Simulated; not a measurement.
# Preparing MgV2O6 (C2/m) as a host crystal, part 2 of 3

Before any defect goes in: MgV2O6 (C2/m) at rest, and how it screens a charge.

Plane-wave PAW DFT, PBEsol; relaxation of the host's cell and atoms; PAW set soft_1 (the session's first sound run).

So far: Starting point; Host cell relaxation.

**3. Dielectric tensors of the host**

The response to a uniform electric field gives the electronic dielectric tensor.

This step: plane-wave PAW DFPT, PBEsol; dielectric tensors, Born charges and zone-centre modes of the host; PAW set soft_1.

eps/input.yaml

```yaml
crystal:
  lattice:
    - [4.9281772998, -1.733326706, 0.3495186446]
    - [4.9281772998, 1.733326706, 0.3495186446]
    - [-1.4912709938, 0.0, 6.8315512989]
  atoms:
    - { symbol: Mg, position: [0.0, 0.0, 0.5] }
    - { symbol: V, position: [0.7441454837, 0.7441454837, 0.8099695541] }
    - { symbol: V, position: [0.2558545163, 0.2558545163, 0.1900304459] }
    - { symbol: O, position: [0.2220325529, 0.2220325529, 0.8937883018] }
    - { symbol: O, position: [0.7779674471, 0.7779674471, 0.1062116982] }
    - { symbol: O, position: [0.1126610689, 0.1126610689, 0.2797429887] }
    - { symbol: O, position: [0.6144164917, 0.6144164917, 0.6262209567] }
    - { symbol: O, position: [0.8873389311, 0.8873389311, 0.7202570113] }
    - { symbol: O, position: [0.3855835083, 0.3855835083, 0.3737790433] }
basis:
  ecutwfc: 420
hamiltonian:
  xc: pbesol
  pseudopotentials: { kind: paw, paw: { folder: soft_1 }, xc_functional: pbe }
kpoints:
  mp_grid: { grid: [7, 7, 4] }
scf:
  occupations: { method: fixed }
  max_iter: 100
phonons:
  method: dfpt
  dielectric: true
  rigid_motions: translations
```

On the command line:

```sh
$ dft run input.yaml --threads 4 --pin off --max-ram 17899MiB --backend cpu --events-out ev --progress --plain --runs-dir out
```

Numbers of over 12 decimals in the logs are rounded to 6 here.

The program printed:

```text
[...]
Crystal: 9 atoms, lattice volume = 118.519 Å³
Basis set: ecut = 420 eV, 2311 PW (Γ), exchange–correlation on 72×72×96 points (8 copies of the dense FFT grid, shifted against one another)
Bands: 45, of which v1, the nominal top of the filled ones, is band 36 counted from 1 (35 counted from 0)
Symmetry: 4 space group operations
k-points: 99 of 196 (irreducible under 1 space group operation, time reversal used)
[...]
SCF iter   1: F=—  HF=-11056.401401 eV  |F-HF|=—  |Δ(HF+E_count)|=         —  Δρ=7.71e-2  dr2=9.26e0  ethr=3.10e-3  ⟨swp⟩=3.8  Hψ=15611  notcnv=0  defer=404
[...]
SCF iter  17: F=-11054.822577 eV  HF=-11054.822577 eV  |F-HF|=1.82e-11  |Δ(HF+E_count)|=  1.27e-11  Δρ=1.90e-7  dr2=4.77e-11  ethr=1.00e-12  ⟨swp⟩=12.1  Hψ=24364  notcnv=0
SCF 1 converged in 17 iterations: F = -11054.822577 eV  dr2 = 4.77e-11
[...]
NSCF: frozen V_eff on 9 k-points
DFPT response loops at Γ: preconditioner auto → none (the input reference at scf.mixing.eps_inf says where Resta's filter doesn't serve); β = 0.50; Broyden in place of MSR1
── the response to a field inside a basis, on 8×8×4 k-points: an SCF that follows is theirs, and a resumed run solves both again ──
Bands: 37, of which v1, the nominal top of the filled ones, is band 36 counted from 1 (35 counted from 0)
k-points: 72 of 256
[...]
Eigensolver: Dense (72 Hₖ)
SCF iter   1: F=—  HF=-11054.740426 eV  |F-HF|=—  |Δ(HF+E_count)|=         —  Δρ=3.60e-4  dr2=3.31e-5  ethr=1.00e-1
[...]
SCF iter   6: F=-11054.740477 eV  HF=-11054.740477 eV  |F-HF|=2.38e-8  |Δ(HF+E_count)|=   9.71e-9  Δρ=3.96e-6  dr2=3.47e-8  ethr=5.85e-10
SCF 1 converged in 6 iterations: F = -11054.740477 eV  dr2 = 3.47e-8
[...]
SCF converged after 17 iterations
Free energy (F): -11054.822577 eV
[...]
Internal energy: -11054.822577 eV  (E = F + TS)
E sigma→0 (E₀):  -11054.822577 eV
Fermi energy:    4.032256 eV
[...]
--- Band table (eV; the first three rows and the last of 99) ---
[...]
[... further k-points left out ...]
--- Phonons (Γ-DFPT): 15 representative perturbations + reference, on 99 of 196 k-points (Σ response iterations 56) ---
  k mesh reduced under 1 symmetry operation, with k and −k counted as one. Each operation leaves every solved perturbation unchanged. A smaller set is not considered because the run solves the response to a homogeneous field
  ASR residual: 1.680e-4 → 0.000e0 eV/Å²; symmetrization residual: 6.848e-6 eV/Å²
  ASR residual per site (eV/Å²): 5.94e-5 1.41e-4 1.41e-4 1.37e-4 1.37e-4 3.56e-5 1.68e-4 3.56e-5 1.68e-4
  Γ frequencies (cm⁻¹): 0.00 0.00 0.00 91.60 152.65 162.79 172.02 172.95 212.53 248.47 251.03 262.25 283.83 284.83 315.41 317.02 375.54 408.44 425.58 527.79 560.26 574.18 767.46 824.89 862.13 972.80 1001.51
  ε∞ (high-frequency dielectric tensor):
        3.470879    -0.000000     0.098762
       -0.000000     4.826047    -0.000000
        0.098762    -0.000000     3.986196
  ε⁰ (static dielectric tensor: ions relaxed, cell fixed):
        8.334945    -0.000000     3.023298
       -0.000000    16.160090    -0.000000
        3.023298    -0.000000    10.792195
  ε⁰ − ε∞ (ionic part):
        4.864066    -0.000000     2.924536
       -0.000000    11.334043    -0.000000
        2.924536    -0.000000     6.805999
  softest optical mode at Γ: 91.60 cm⁻¹; the repairs (sum rule, projections) moved no ω² at Γ by more than (2.50 cm⁻¹)²
  Born effective charges Z* (e; rows j = field, columns β = displacement):
    site 0:
         3.18930    0.00000   -0.27650
        -0.00000    2.20156   -0.00000
         0.48658   -0.00000    3.11053
    site 1:
         2.97538   -0.00000    0.39852
        -0.00000    5.88635   -0.00000
         0.20323   -0.00000    3.56751
    site 2:
         2.97538   -0.00000    0.39852
        -0.00000    5.88635   -0.00000
         0.20323   -0.00000    3.56751
    site 3:
        -0.36658   -0.00000    0.09670
        -0.00000   -4.83556    0.00000
         0.24383    0.00000   -1.76390
    site 4:
        -0.36658   -0.00000    0.09670
        -0.00000   -4.83556    0.00000
         0.24383    0.00000   -1.76390
    site 5:
        -2.44516   -0.00000    0.75542
        -0.00000   -0.74922    0.00000
         0.73168    0.00000   -0.97188
    site 6:
        -1.75829    0.00000   -1.11239
         0.00000   -1.40234    0.00000
        -1.42203    0.00000   -2.38699
    site 7:
        -2.44516   -0.00000    0.75542
        -0.00000   -0.74922    0.00000
         0.73168    0.00000   -0.97188
    site 8:
        -1.75829    0.00000   -1.11239
         0.00000   -1.40234    0.00000
        -1.42203    0.00000   -2.38699
  Z* charge neutrality: 1.477e-2 e pre-enforcement
  solved inside a basis spanned on kpoints, on 8×8×4 k-points, its susceptibility summed on 10×10×6: ε∞ is read to err by 1.8e-2, Z* by 2.5e-2 e (field_mesh: kpoints solves on kpoints); Z* is corrected for what the basis lacks
  optical modes at Γ without the LO–TO term, one row a degenerate level:
      ω (cm⁻¹)  modes    IR ((D/Å)²/amu)
         91.60      1             0.0000
        152.65      1             0.0000
        162.79      1             0.4312
        172.02      1             0.9689
[...]
optical modes at Γ + LO–TO along q̂ = [1.0000, 0.0000, 0.0000]:
      ω (cm⁻¹)  modes    IR ((D/Å)²/amu)
[...]
optical modes at Γ + LO–TO along q̂ = [0.0000, 1.0000, 0.0000]:
      ω (cm⁻¹)  modes    IR ((D/Å)²/amu)
[...]
optical modes at Γ + LO–TO along q̂ = [0.0000, 0.0000, 1.0000]:
      ω (cm⁻¹)  modes    IR ((D/Å)²/amu)
[...]
325.55      1             1.3139
        381.92      1             0.6701
        425.58      1             0.0000
        427.67      1             6.7354
        527.79      1             0.0000
        560.26      1            84.1830
        604.74      1             6.8372
        767.46      1             0.0000
        862.13      1             0.0000
        893.05      1            46.8553
        996.59      1            30.6308
       1001.51      1             0.0000
```

The job ended after 7.4 min (4 threads of Arm Neoverse V1, shared host; peak memory 2.4 GiB; 28 min of CPU time).

Electronic dielectric tensor:

```
3.47 0.00 0.10
0.00 4.83 0.00
0.10 0.00 3.99
```

Static dielectric tensor:

```
 8.33  0.00  3.02
 0.00 16.16  0.00
 3.02  0.00 10.79
```

The principal values of the electronic dielectric tensor are 3.45, 4.00 and 4.83. The principal values of the static dielectric tensor are 6.30, 12.83 and 16.16.

**4. Defect free supercell relaxed in its symmetry**

This cell, the one that will hold the defects, is built from the relaxed host. Its coarser k-points can move the atoms a little, so it is relaxed from the symmetric sites, as the reference for the test of stability.

This step: plane-wave PAW DFT, PBEsol; relaxation of the defect-free supercell in its symmetry; PAW set soft_1.

System of this step: MgV2O6 (C2/m). It takes space group C2/m (No. 12, monoclinic). The conventional cell has a = 9.881 Å, b = 3.467 Å, c = 6.992 Å, α = 90.00°, β = 98.26°, γ = 90.00°. Mg has 6 O at 2.03 to 2.19 Å nearest. Nearest to V lie 5 O at 1.63 to 2.05 Å. Nearest to O lie 3 V at 1.85 to 2.05 Å. O has 1 V at 1.63 Å and 1 Mg at 2.03 Å nearest. Nearest to O lie 1 V at 1.68 Å and 2 Mg at 2.19 Å. Farther neighbours and most contacts between anions are not listed.

pristine.symmetric/input.yaml

```yaml
crystal:
  lattice:
    - [-1.4912709938, 3.4666534119, 6.8315512989]
    - [8.3650836057, 0.0, 7.530588588]
    - [9.8563545995, 3.4666534119, 0.6990372892]
  atoms:
    - { symbol: Mg, position: [0.25, 0.25, 0.25] }
    - { symbol: Mg, position: [0.25, 0.25, 0.75] }
    - { symbol: Mg, position: [0.75, 0.75, 0.25] }
    - { symbol: Mg, position: [0.75, 0.75, 0.75] }
    - { symbol: V, position: [0.0329120352, 0.7770575189, 0.4670879648] }
    - { symbol: V, position: [0.0329120352, 0.7770575189, 0.9670879648] }
    - { symbol: V, position: [0.5329120352, 0.2770575189, 0.4670879648] }
    - { symbol: V, position: [0.5329120352, 0.2770575189, 0.9670879648] }
    - { symbol: V, position: [0.4670879648, 0.7229424811, 0.0329120352] }
    - { symbol: V, position: [0.4670879648, 0.7229424811, 0.5329120352] }
    - { symbol: V, position: [0.9670879648, 0.2229424811, 0.0329120352] }
    - { symbol: V, position: [0.9670879648, 0.2229424811, 0.5329120352] }
    - { symbol: O, position: [0.3358778745, 0.5579104274, 0.1641221255] }
    - { symbol: O, position: [0.3358778745, 0.5579104274, 0.6641221255] }
    - { symbol: O, position: [0.8358778745, 0.0579104274, 0.1641221255] }
    - { symbol: O, position: [0.8358778745, 0.0579104274, 0.6641221255] }
    - { symbol: O, position: [0.1641221255, 0.9420895726, 0.3358778745] }
    - { symbol: O, position: [0.1641221255, 0.9420895726, 0.8358778745] }
    - { symbol: O, position: [0.6641221255, 0.4420895726, 0.3358778745] }
    - { symbol: O, position: [0.6641221255, 0.4420895726, 0.8358778745] }
    - { symbol: O, position: [0.0835409599, 0.1962020288, 0.4164590401] }
    - { symbol: O, position: [0.0835409599, 0.1962020288, 0.9164590401] }
    - { symbol: O, position: [0.5835409599, 0.6962020288, 0.4164590401] }
    - { symbol: O, position: [0.5835409599, 0.6962020288, 0.9164590401] }
    - { symbol: O, position: [0.5059022325, 0.1203187242, -0.0059022325] }
    - { symbol: O, position: [0.5059022325, 0.1203187242, 0.4940977675] }
    - { symbol: O, position: [1.0059022325, 0.6203187242, -0.0059022325] }
    - { symbol: O, position: [1.0059022325, 0.6203187242, 0.4940977675] }
    - { symbol: O, position: [0.4164590401, 0.3037979712, 0.0835409599] }
    - { symbol: O, position: [0.4164590401, 0.3037979712, 0.5835409599] }
    - { symbol: O, position: [0.9164590401, 0.8037979712, 0.0835409599] }
    - { symbol: O, position: [0.9164590401, 0.8037979712, 0.5835409599] }
    - { symbol: O, position: [-0.0059022325, 0.3796812758, 0.5059022325] }
    - { symbol: O, position: [-0.0059022325, 0.3796812758, 1.0059022325] }
    - { symbol: O, position: [0.4940977675, 0.8796812758, 0.5059022325] }
    - { symbol: O, position: [0.4940977675, 0.8796812758, 1.0059022325] }
basis:
  ecutwfc: 420
  xc_grid: 2
hamiltonian:
  xc: pbesol
  pseudopotentials: { kind: paw, paw: { folder: soft_1 }, xc_functional: pbe }
kpoints:
  mp_grid: { grid: [1, 1, 1] }
scf:
  occupations: { method: fermi_dirac, width: 0.01 }
  max_iter: 100
  lower_state_search: "off"
output:
  forces: true
relax:
  f_tol: 0.015
  max_steps: 60
  escape_saddle: false
checkpoint:
  write: "../pristine.symmetric.run"
  compress: false
  write_wavefunctions: false
  write_every: 100000
```

The program printed:

```text
[...]
Crystal: 36 atoms, lattice volume = 474.076 Å³
Basis set: ecut = 420 eV, 9227 PW (Γ), exchange–correlation on 108×160×144 points (8 copies of the dense FFT grid, shifted against one another)
Bands: 180, of which v1, the nominal top of the filled ones, is band 144 counted from 1 (143 counted from 0)
Symmetry: 16 space group operations
[...]
k-points: 1
[...]
SCF iter   1: F=—  HF=-44226.825944 eV  |F-HF|=—  |Δ(HF+E_count)|=         —  Δρ=7.82e-2  dr2=3.81e1  ethr=3.10e-3  ⟨swp⟩=6.0  Hψ=661  notcnv=0  defer=12
[...]
SCF iter  11: F=-44220.392629 eV  HF=-44220.392626 eV  |F-HF|=2.56e-6  |Δ(HF+E_count)|=   7.59e-5  Δρ=2.29e-5  dr2=4.27e-6  ethr=1.95e-9  ⟨swp⟩=3.0  Hψ=601  notcnv=0
SCF 1 converged in 11 iterations: F = -44220.392629 eV  dr2 = 4.27e-6
[...]
relax step   1: F+E_penalty+E_count = -44220.39262861 eV  Δ(F+E_penalty+E_count) = +0.000e0 eV  max|allowed force component| = 4.191e-1 eV/Å  Δτ_max = 0.0000 Å  (11 SCF iters, dr2 threshold 5.63e-6 eV, accepted)
[...]
relax step   2: F+E_penalty+E_count = -44220.44071052 eV  Δ(F+E_penalty+E_count) = -4.808e-2 eV  max|allowed force component| = 2.134e-1 eV/Å  Δτ_max = 0.0137 Å  (6 SCF iters, dr2 threshold 1.10e-5 eV, accepted)
relax step   3: F+E_penalty+E_count = -44220.47044378 eV  Δ(F+E_penalty+E_count) = -2.973e-2 eV  max|allowed force component| = 8.200e-2 eV/Å  Δτ_max = 0.0277 Å  (7 SCF iters, dr2 threshold 2.85e-6 eV, accepted)
relax step   4: F+E_penalty+E_count = -44220.47393073 eV  Δ(F+E_penalty+E_count) = -3.487e-3 eV  max|allowed force component| = 2.489e-1 eV/Å  Δτ_max = 0.0158 Å  (8 SCF iters, dr2 threshold 9.93e-7 eV, accepted)
relax step   5: F+E_penalty+E_count = -44220.47995484 eV  Δ(F+E_penalty+E_count) = -6.024e-3 eV  max|allowed force component| = 1.028e-1 eV/Å  Δτ_max = 0.0364 Å  (7 SCF iters, dr2 threshold 9.15e-6 eV, accepted)
relax step   6: F+E_penalty+E_count = -44220.48467960 eV  Δ(F+E_penalty+E_count) = -4.725e-3 eV  max|allowed force component| = 2.731e-2 eV/Å  Δτ_max = 0.0141 Å  (7 SCF iters, dr2 threshold 1.80e-6 eV, accepted)
SCF iter   1: F=—  HF=-44220.485106 eV  |F-HF|=—  |Δ(HF+E_count)|=         —  Δρ=8.40e-4  dr2=2.73e-3  ethr=5.91e-6  ⟨swp⟩=2.0  Hψ=319  notcnv=0  defer=28
[...]
SCF iter   7: F=-44220.485324 eV  HF=-44220.485324 eV  |F-HF|=9.31e-8  |Δ(HF+E_count)|=   1.16e-7  Δρ=3.96e-6  dr2=8.83e-8  ethr=3.47e-11  ⟨swp⟩=3.0  Hψ=650  notcnv=0
SCF 7 converged in 7 iterations: F = -44220.485324 eV  dr2 = 8.83e-8
relax step   7: F+E_penalty+E_count = -44220.48532370 eV  Δ(F+E_penalty+E_count) = -6.441e-4 eV  max|allowed force component| = 2.110e-3 eV/Å  Δτ_max = 0.0069 Å  (7 SCF iters, accepted)
SCF converged after 7 iterations
Free energy (F): -44220.485324 eV
[...]
Internal energy: -44220.485324 eV  (E = F + TS)
E sigma→0 (E₀):  -44220.485324 eV
Fermi energy:    5.334768 eV
[...]
--- Forces (eV/Å), atoms counted from 1 ---
  atom   1  Mg    -0.00000000    -0.00000000     0.00000000
  atom   2  Mg    -0.00000000    -0.00000000     0.00000000
  atom   3  Mg    -0.00000000    -0.00000000     0.00000000
  atom   4  Mg     0.00000000    -0.00000000     0.00000000
  atom   5  V     -0.00210991     0.00000000    -0.00105614
  atom   6  V     -0.00210991     0.00000000    -0.00105614
  atom   7  V     -0.00210991     0.00000000    -0.00105614
  atom   8  V     -0.00210991     0.00000000    -0.00105614
  atom   9  V      0.00210991    -0.00000000     0.00105614
  atom  10  V      0.00210991    -0.00000000     0.00105614
  atom  11  V      0.00210991    -0.00000000     0.00105614
  atom  12  V      0.00210991    -0.00000000     0.00105614
  atom  13  O     -0.00059701     0.00000000    -0.00000057
  atom  14  O     -0.00059701     0.00000000    -0.00000057
  atom  15  O     -0.00059701     0.00000000    -0.00000057
  atom  16  O     -0.00059701     0.00000000    -0.00000057
  atom  17  O      0.00059701    -0.00000000     0.00000057
  atom  18  O      0.00059701    -0.00000000     0.00000057
  atom  19  O      0.00059701    -0.00000000     0.00000057
  atom  20  O      0.00059701    -0.00000000     0.00000057
  atom  21  O     -0.00208694    -0.00000000     0.00028572
  atom  22  O     -0.00208694    -0.00000000     0.00028572
  atom  23  O     -0.00208694    -0.00000000     0.00028572
  atom  24  O     -0.00208694    -0.00000000     0.00028572
  atom  25  O      0.00019602    -0.00000000     0.00208475
  atom  26  O      0.00019602    -0.00000000     0.00208475
  atom  27  O      0.00019602    -0.00000000     0.00208475
  atom  28  O      0.00019602    -0.00000000     0.00208475
  atom  29  O      0.00208694     0.00000000    -0.00028572
  atom  30  O      0.00208694     0.00000000    -0.00028572
  atom  31  O      0.00208694     0.00000000    -0.00028572
  atom  32  O      0.00208694     0.00000000    -0.00028572
  atom  33  O     -0.00019602     0.00000000    -0.00208475
  atom  34  O     -0.00019602     0.00000000    -0.00208475
  atom  35  O     -0.00019602     0.00000000    -0.00208475
  atom  36  O     -0.00019602     0.00000000    -0.00208475
  max |Σ_I F_I| component: 4.77e-18 eV/Å
--- Relaxed structure (7 steps of the walk, 7 accepted, 0 SCFs on fresh bases) ---
  F+E_penalty+E_count = -44220.48532370 eV   max|allowed force component| = 2.110e-3 eV/Å
  atoms:
    - { symbol: Mg, position: [0.250000, 0.250000, 0.25] }
    - { symbol: Mg, position: [0.25, 0.250000, 0.750000] }
    - { symbol: Mg, position: [0.75, 0.75, 0.25] }
    - { symbol: Mg, position: [0.750000, 0.750000, 0.750000] }
    - { symbol: V, position: [0.032422, 0.777963, 0.467578] }
    - { symbol: V, position: [0.032422, 0.777963, 0.967578] }
    - { symbol: V, position: [0.532422, 0.277963, 0.467578] }
    - { symbol: V, position: [0.532422, 0.277963, 0.967578] }
    - { symbol: V, position: [0.467578, 0.722037, 0.032422] }
    - { symbol: V, position: [0.467578, 0.722037, 0.532422] }
    - { symbol: V, position: [0.967578, 0.222037, 0.032422] }
    - { symbol: V, position: [0.967578, 0.222037, 0.532422] }
    - { symbol: O, position: [0.330691, 0.559585, 0.169309] }
    - { symbol: O, position: [0.330691, 0.559585, 0.669309] }
    - { symbol: O, position: [0.830691, 0.059585, 0.169309] }
    - { symbol: O, position: [0.830691, 0.059585, 0.669309] }
    - { symbol: O, position: [0.169309, 0.940415, 0.330691] }
    - { symbol: O, position: [0.169309, 0.940415, 0.830691] }
    - { symbol: O, position: [0.669309, 0.440415, 0.330691] }
    - { symbol: O, position: [0.669309, 0.440415, 0.830691] }
    - { symbol: O, position: [0.084277, 0.195532, 0.415723] }
    - { symbol: O, position: [0.084277, 0.195532, 0.915723] }
    - { symbol: O, position: [0.584277, 0.695532, 0.415723] }
    - { symbol: O, position: [0.584277, 0.695532, 0.915723] }
    - { symbol: O, position: [0.507237, 0.121596, -0.007237] }
    - { symbol: O, position: [0.507237, 0.121596, 0.492763] }
    - { symbol: O, position: [1.007237, 0.621596, -0.007237] }
    - { symbol: O, position: [1.007237, 0.621596, 0.492763] }
    - { symbol: O, position: [0.415723, 0.304468, 0.084277] }
    - { symbol: O, position: [0.415723, 0.304468, 0.584277] }
    - { symbol: O, position: [0.915723, 0.804468, 0.084277] }
    - { symbol: O, position: [0.915723, 0.804468, 0.584277] }
    - { symbol: O, position: [-0.007237, 0.378404, 0.507237] }
    - { symbol: O, position: [-0.007237, 0.378404, 1.007237] }
    - { symbol: O, position: [0.492763, 0.878404, 0.507237] }
    - { symbol: O, position: [0.492763, 0.878404, 1.007237] }
```

Elapsed: 15 s, on 4 threads; peak memory 0.69 GiB; 54 s of CPU time.

Step by step:

| step | energy less that of the first step (eV) | largest force component (eV/Å) |
| --- | --- | --- |
| 1 | 0.0000 | 0.4191 |
| 2 | -0.0481 | 0.2134 |
| 3 | -0.0778 | 0.0820 |
| 4 | -0.0813 | 0.2489 |
| 5 | -0.0873 | 0.1028 |
| 6 | -0.0921 | 0.0273 |
| 7 | -0.0927 | 0.0021 |

Forces are held to the 16 operations that the run works with; a distortion that breaks them can't arise in this run.

The atoms that moved most (Å):

| atom | dx | dy | dz | length |
| --- | --- | --- | --- | --- |
| O19 | -0.073 | 0.000 | 0.019 | 0.075 |
| O17 | -0.073 | 0.000 | 0.019 | 0.075 |
| O16 | 0.073 | 0.000 | -0.019 | 0.075 |
| O15 | 0.073 | 0.000 | -0.019 | 0.075 |
| O13 | 0.073 | 0.000 | -0.019 | 0.075 |
| O18 | -0.073 | 0.000 | 0.019 | 0.075 |
| O20 | -0.073 | 0.000 | 0.019 | 0.075 |
| O14 | 0.073 | 0.000 | -0.019 | 0.075 |

The relaxed structure:

```xyz
36
Lattice="-1.4913 3.4667 6.8316 8.3651 0.0000 7.5306 9.8564 3.4667 0.6990" Properties=species:S:1:pos:R:3 pbc="T T T"
Mg    4.1825    1.7333    3.7653
Mg    9.1107    3.4667    4.1148
Mg    7.6194    3.4667   10.9464
Mg   12.5476    5.2000   11.2959
V    11.0680    1.7333    6.4069
V    15.9962    3.4667    6.7564
V     6.1398    3.4667    6.0573
V    11.0680    5.2000    6.4069
V     5.6622    1.7333    8.6543
V    10.5904    3.4667    9.0038
V     0.7340    3.4667    8.3048
V     5.6622    5.2000    8.6543
O     5.8566    1.7333    6.5915
O    10.7848    3.4667    6.9410
O     0.9284    3.4667    6.2420
O     5.8566    5.2000    6.5915
O    10.8736    1.7333    8.4697
O    15.8017    3.4667    8.8192
O     5.9454    3.4667    8.1202
O    10.8736    5.2000    8.4697
O     5.6075    1.7333    2.3388
O    10.5357    3.4667    2.6883
O     9.0444    3.4667    9.5199
O    13.9726    5.2000    9.8694
O     0.1894    1.7333    4.3758
O     5.1176    3.4667    4.7254
O     3.6263    3.4667   11.5569
O     8.5545    5.2000   11.9064
O     2.7576    1.7333    5.1918
O     7.6858    3.4667    5.5413
O     6.1945    3.4667   12.3728
O    11.1227    5.2000   12.7224
O     8.1757    1.7333    3.1547
O    13.1039    3.4667    3.5043
O    11.6126    3.4667   10.3358
O    16.5408    5.2000   10.6853
```

The relaxation ends 2.6 meV an atom lower, with a largest force component of 0.0021 eV/Å.

(Continued in part 3 of 3.)

[Logs are printed without paths, hosts, clocks, repeated set-up lines and the standing remarks that a program may print on its own settings, such as how far it seeks lower states.]

[Hosts, paths, dates, database ids (printed as entryN), source tags and the programs' standing remarks are cut or masked in the printed files.]

[Runs of the host that timed out are not shown.]

[For some hosts the program warned that the k-mesh of the response run may be too coarse for force constants and the static dielectric constant; such warnings are not always shown.]
